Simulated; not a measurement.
# H_i (bond centre, by Cl) in CsGeCl3 (R3m), charge −1, part 2 of 2

Wanted: the geometry of H_i (bond centre, by Cl) at charge −1 in CsGeCl3 (R3m), and the states that it brings. We take a cell of 40 host atoms with 1 H put in.

Plane-wave PAW DFT, PBEsol; relaxation and single points of a defect supercell at fixed charge in a uniform background.

So far. Step 2 (Relaxation, PBEsol): Among the bonds that opened: Cl15–Ge12 2.43 to 3.30 Å.

### 3. Single point on the relaxed structure

Level of this step: plane-wave PAW DFT, PBEsol; single point of a charged defect supercell on the structure relaxed with PBEsol.

Defect states can disperse in a cell of this size, so the energy is taken again at a 2×2×2 shifted mesh, on the relaxed structure. This run also reports how far each state near the gap is spread.

The sampling is now a 2×2×2 shifted mesh.

Contents of qm1.point/input.yaml:

```yaml
crystal:
  checkpoint: "../qm1.relax.run"
  host: checkpoint
total_charge: -1
basis:
  ecutwfc: 420
  xc_grid: 2
hamiltonian:
  xc: pbesol
kpoints:
  mp_grid: { grid: [2, 2, 2], shift: [0.5, 0.5, 0.5] }
scf:
  occupations: { method: fermi_dirac, width: 0.01 }
  max_iter: 60
output:
  forces: true
  eigenvalues: true
  charged_corrections:
    epsilon: [5.05, 5.05, 4.92]
    static_epsilon: [20.45, 20.45, 16.14]
    defect_position: [0.253061, 0.753061, 0.366043]
  eigenstates: { localisation: true }
  populations: true
  band_densities: [{ bands: [v1, v1] }, { bands: [c1, c1] }]
  write_density: true
  write_potential: true
  volumetric_format: npy
checkpoint:
  read: "../qm1.relax.run"
  write: "../qm1.point.run"
  compress: false
  write_wavefunctions: false
  write_every: 100000
```

Command:

```console
> dft run input.yaml --threads 4 --pin off --max-ram 6594MiB --backend cpu --events-out ev --progress --plain --runs-dir out
```

Numbers of over 12 decimals in the logs are rounded to 6 here.

What it wrote:

```text
[...]
crystal.checkpoint: the structure is that of <dir>, a `relax` run, at its step 28: its result, under pbesol at a charge of -1 e; 41 atoms read, 0 with a starting moment; crystal.structure_sha256 for this input is
[...]
Crystal: 41 atoms, lattice volume = 1181.649 Å³
Basis set: ecut = 420 eV, 23073 PW (Γ), exchange–correlation on 144×144×144 points (8 copies of the dense FFT grid, shifted against one another)
Bands: 218, of which v1, the nominal top of the filled ones, is band 177 counted from 1 (176 counted from 0)
Symmetry: 1 space group operations
[...]
k-points: 4 of 8 (time reversal used)
[...]
iter 1 solved again at ethr=9.60e-7 eV; its pass at ethr=3.10e-3 eV (dr2=3.40e-3 eV) is discarded
[...]
SCF iter   6: F=-104237.484563 eV  HF=-104237.484563 eV  |F-HF|=1.34e-8  |Δ(HF+E_count)|=   8.09e-8  Δρ=1.10e-6  dr2=1.95e-8  ethr=2.82e-11  ⟨swp⟩=13.2  Hψ=7739  notcnv=0
SCF 1 converged in 6 iterations: F = -104237.484563 eV  dr2 = 1.95e-8
[...]
SCF converged after 6 iterations
Free energy (F): -104237.484563 eV
[...]
Internal energy: -104237.484563 eV  (E = F + TS)
E sigma→0 (E₀):  -104237.484563 eV
Fermi energy:    5.532563 eV
[...]
--- Forces (eV/Å), atoms counted from 1 ---
  atom   1  Cs     0.00051473     0.00205458    -0.00203446
  atom   2  Ge    -0.00782752    -0.01095943     0.00454285
  [... 1 atom left out ...]
  atom   4  Cl    -0.00561923     0.00369273    -0.00723710
  [... 7 atoms left out ...]
  atom  12  Ge    -0.01024597    -0.02473503     0.01175862
  atom  13  Cl    -0.01171315     0.00100102     0.00325029
  atom  14  Cl     0.00066254    -0.00368323    -0.00029412
  atom  15  Cl     0.00157749    -0.00421898    -0.01274222
  [... 1 atom left out ...]
  atom  17  Ge     0.00085837    -0.01263287     0.00193805
  atom  18  Cl    -0.00283848     0.00951272     0.00198303
  [... 12 atoms left out ...]
  atom  31  Cs     0.00246854     0.00234770    -0.00113850
  [... 3 atoms left out ...]
  atom  35  Cl     0.01116697     0.02160719    -0.01437781
  [... 5 atoms left out ...]
  atom  41  H      0.01358323     0.00688562     0.00193705
  max |Σ_I F_I| component: 2.32e-5 eV/Å
[...]
F Makov-Payne    = n/a  (the rows are of the electrons' constant alone; dft place-levels tells what screens the charge)
[...]
--- Band table (eV) ---
[...]
[... further k-points left out ...]
--- Löwdin populations: 41 sites ---
  site symbol       q [e]
     0     Cs      8.2224
     1     Ge     13.5756
  [... 1 atom left out ...]
     3     Cl      7.3722
  [... 7 atoms left out ...]
    11     Ge     13.7622
    12     Cl      7.4149
    13     Cl      7.3513
    14     Cl      7.4133
  [... 1 atom left out ...]
    16     Ge     13.5558
    17     Cl      7.4269
  [... 12 atoms left out ...]
    30     Cs      8.2111
  [... 3 atoms left out ...]
    34     Cl      7.4274
  [... 5 atoms left out ...]
    40      H      1.1715
  spilling = 0.003779 (of n_electrons = 354.000000)
--- Band densities, each state counted as filled ---
  window                                       electrons  max residual (eV)  cut levels
  bands: [v1, v1]                               2.000000             3.4e-9           0
  bands: [c1, c1]                               2.000000             2.5e-4           0
```

The job ended after 79 s (4 threads of Arm Neoverse V1, shared host; peak memory 4.4 GiB; 5.1 min of CPU time).

In the SCF lines HF is the Harris–Foulkes energy and dr2 the Hartree energy of the density residual, in eV; the loop may stop once dr2 is under the threshold and the program's other checks hold. Hψ counts applications of the Hamiltonian.

Under PBEsol at a 2×2×2 shifted mesh the largest force component on this structure is 0.02 eV/Å.

States next to the filling edge at the first k-point, on the run's own zero (eigenstates.tsv). The participation number counts the atoms that a state is spread over, of 41; bands count from 0.

```tsv
spin	band	energy (eV)	occupation	participation	largest share on	share
both	171	2.925	2.00	24.3	Ge27	0.09
both	172	3.153	2.00	13.3	Cl13	0.16
both	173	3.425	2.00	21.9	Ge2	0.12
both	174	3.667	2.00	26.3	Ge32	0.07
both	175	3.739	2.00	18.8	Ge17	0.12
both	176	4.316	2.00	9.5	Ge12	0.25
both	177	6.744	0.00	12.8	Ge22	0.16
both	178	6.770	0.00	16.5	Ge27	0.13
both	179	7.035	0.00	19.1	Ge22	0.11
both	180	7.075	0.00	16.5	Ge2	0.13
both	181	7.125	0.00	16.9	Ge7	0.12
```

Under PBEsol at the first k-point of a 2×2×2 shifted mesh, the highest filled state is spread over 9 of 41 atoms, and the lowest empty one, 2.43 eV above it, is spread over 13 of 41 atoms.

Valence electrons by atom (Löwdin), nearest atoms first, with the excess over far atoms of the same element, which can also hold differences between inequivalent host sites (the log counts sites from 0):

```tsv
atom	distance from the centre (Å)	electrons	excess
Ge12	0.72	13.762	0.199
H41	1.68	1.172	-
Cl13	1.85	7.415	0.047
Cl4	2.70	7.372	0.005
Cl14	3.05	7.351	-0.016
Cl15	3.11	7.413	0.046
Cl35	3.25	7.427	0.060
Cs31	3.90	8.211	-0.013
```

Smooth density of the highest filled band in the ac plane at fractional y = 0.753, through the centre, with atoms of Ge and Cl and H within 0.45 Å of it.

Ten even steps from '_' (-0.09 Å⁻³) to '@' (0.18 Å⁻³), each cell a mean:
```
------------------------------------------------------------
------------====--------------------------------------------
------------------------------------------------------------
------------------------------------------------------------
------------------------------------------------------------
------------------------------------------------------------
------------------------------------------------------------
------------------------------------------------------------
------------------------------------------------------------
------------------========----------------------------------
------------------==****==----------------------------------
----======----------====--------------------==--------------
--==++**++==------==++**==----------------------------------
--==**##**==--------==++==------------------====------------
--====++==----====------------------------------------------
----------==--==**++==--------------------------------------
--------====__==@@##==----------------------====------------
--==----==**##@@@@**==----====--====----==--::--==----==++==
==++==--==++##%%**++==--==++++==++++==--==--..--==----++##++
==**++----========--------====--====----==========----==**==
======------------------------------------======------------
------------------------------------------------------------
------------------------------------------------------------
--------------====------------------------------------------
```
Columns run along a (10.6 Å), rows up along c (10.6 Å). Atoms in or near the plane, at fractional coordinates: Ge at (0.21, 0.31), Cl at (0.36, 0.51), Cl at (0.51, 0.22), Ge at (0.27, 0.75), Cl at (0.24, 0.98), Cl at (0.49, 0.78), Ge at (0.74, 0.24), Cl at (0.75, 0.47), Cl at (0.99, 0.20), Ge at (0.76, 0.74), Cl at (0.76, 0.97), Cl at (0.99, 0.73), H at (0.11, 0.43).

Smooth density of the lowest empty band in the ac plane at fractional y = 0.753, through the centre, with atoms of Ge and Cl and H within 0.45 Å of it.

Ten steps, logarithmic in the rise over the least value, from '_' (0.00 × 1e-2 Å⁻³) to '@' (1.09 × 1e-2 Å⁻³), each cell a mean:
```
________..--==--++++::________________::**%%####%%**--______
__________::==++++--..____..__________..++##%%%%##++..______
......::::::::::::----::::----....::------++**##**++--..____
--------======--++****==--++**====++++**##%%%%@@%%##++--..::
**++==++******==**%%%%**==****++****####%%@@@@@@@@@@##====**
##**++++######****##%%##--******++++**%%%%%%%%%%%%%%**++**##
****++**######**++##%%**--++****----**##%%%%%%%%####++++##**
++++++++******++==****++--::----::--++##%%@@@@@@@@%%++==****
----====++++++==--====--::____....--==**##@@@@@@%%##++::::--
..::::--------::....::::..______..::--++**##%%%%##**==::____
__....::::::....::----::::..______....::==**####**==::..____
____........__..==++--::::..__________..==**####**--..______
__....::....____--==--::::..__________--**########==..______
__..::::::..................__________::++##%%%%##==..______
____........::----::::::......______::--==++****++--::..____
____......::----====--::::----::__..==**##%%%%%%##++--::____
::::::------==----==------==++++--::++##%%@@@@@@%%**==::....
====----------------::::--++****==--==**####%%##**++--::----
====--::----------::::::::--========::==++##%%##++==::--==--
==--....::::----::::::::::==++**++----**%%@@@@@@%%**--::----
==--......::::::::::::::::--====--..==**%%@@@@@@%%**==....--
::::....::::--::::::....::::::::____--++**%%%%%%##++==::__..
__......::------::::::........______..--==**######++--..____
______..::====--====::..______________..--++##%%##++--..____
```
Columns run along a (10.6 Å), rows up along c (10.6 Å). Atoms in or near the plane, at fractional coordinates: Ge at (0.21, 0.31), Cl at (0.36, 0.51), Cl at (0.51, 0.22), Ge at (0.27, 0.75), Cl at (0.24, 0.98), Cl at (0.49, 0.78), Ge at (0.74, 0.24), Cl at (0.75, 0.47), Cl at (0.99, 0.20), Ge at (0.76, 0.74), Cl at (0.76, 0.97), Cl at (0.99, 0.73), H at (0.11, 0.43).

Valence density in the ac plane at fractional y = 0.753, through the centre, with atoms of Ge and Cl and H within 0.45 Å of it. It is the smooth field of the valence electrons, not physical close to the nuclei.

Values in e/Å³, 13 rows by 16 columns, each cell a mean:
```
 0  0  1  1  1  1  0  0  0  0  0  1  1  1  0  0
 0  0  0  0  1  0  0  1  1  0  0  0  1  0  0  0
 1  0  0  2  9  1  1  1  1  1  0  2  5  0  0  1
 1  1  0  3 16  1  0  1  1  0  0  6 18  1  1  1
 1  0  0  0  0  0  0  0  0  0  0  0  0  0  0  1
 0  0  0  0  0  1  1  0  0  0  0  0  1  0  0  0
 0  0  0  0  1  1  1  0  0  0  0  1  1  1  0  0
 0  0  1  0  0  1  0  0  0  0  0  1  1  0  0  0
 0  0  2 16  2  0  0  0  0  0  0  0  0  0  0  0
 1  0  1  5  1  0  0  1  1  1  1 12 11  0  0  1
 1  1  0  0  0  0  0  1  1  1  0  4  4  0  1  1
 0  0  0  0  0  0  0  0  0  0  0  0  0  0  0  0
 0  0  0  1  1  0  0  0  0  0  0  1  1  1  0  0
```
Columns run along a (10.6 Å), rows up along c (10.6 Å). Atoms in or near the plane, at fractional coordinates: Ge at (0.21, 0.31), Cl at (0.36, 0.51), Cl at (0.51, 0.22), Ge at (0.27, 0.75), Cl at (0.24, 0.98), Cl at (0.49, 0.78), Ge at (0.74, 0.24), Cl at (0.75, 0.47), Cl at (0.99, 0.20), Ge at (0.76, 0.74), Cl at (0.76, 0.97), Cl at (0.99, 0.73), H at (0.11, 0.43).

### 4. What came out

| Quantity | Value |
| --- | --- |
| charge | −1 |
| total moment | none, the run has no spin polarisation |
| energy gained in the first finished relaxation of this state as set up | 6.96 eV, from the start as set up |
| largest displacement from the places given at the start | 1.68 Å |
| neighbours of H41 | Ge 1.64, Cl 2.73, Cl 2.75, Cs 2.87, Cl 3.01, Cs 3.11 Å |
| highest filled state at the first k-point | spread over 9 of 41 atoms |
| lowest empty state at the first k-point | 2.43 eV above it, spread over 13 of 41 atoms |

What this shows: At charge −1 the cell relaxes by 6.96 eV from its start (a figure that depends in part on that start) in its first finished relaxation; after the last one (PBEsol) atoms stand up to 1.68 Å from the places given at the start; at the first k-point the highest filled state is spread over 9 of 41 atoms and the lowest empty one lies 2.43 eV above it. The energy fell by 6.959 eV from the randomly displaced start; against the sites as typed, H41 ends farthest off, by 1.68 Å, once the mean shift is taken out. H41 ends 1.68 Å from where it was put, so the defect's name tells the start alone. Limits: PBEsol makes the gap too small and tends to spread out bound carriers; spin–orbit coupling, which can matter with heavy atoms, is left out.

[Logs are printed without paths, hosts, clocks, repeated set-up lines and the standing remarks that a program may print on its own settings, such as how far it seeks lower states.]

[Hosts, paths, dates, database ids (printed as entryN), source tags and the programs' standing remarks are cut or masked in the printed files.]

[A defect's name tells the site on which it was built; relaxed atoms can leave that site.]

[For some hosts the program warned that the k-mesh of the response run may be too coarse for force constants and the static dielectric constant; such warnings are not shown here.]
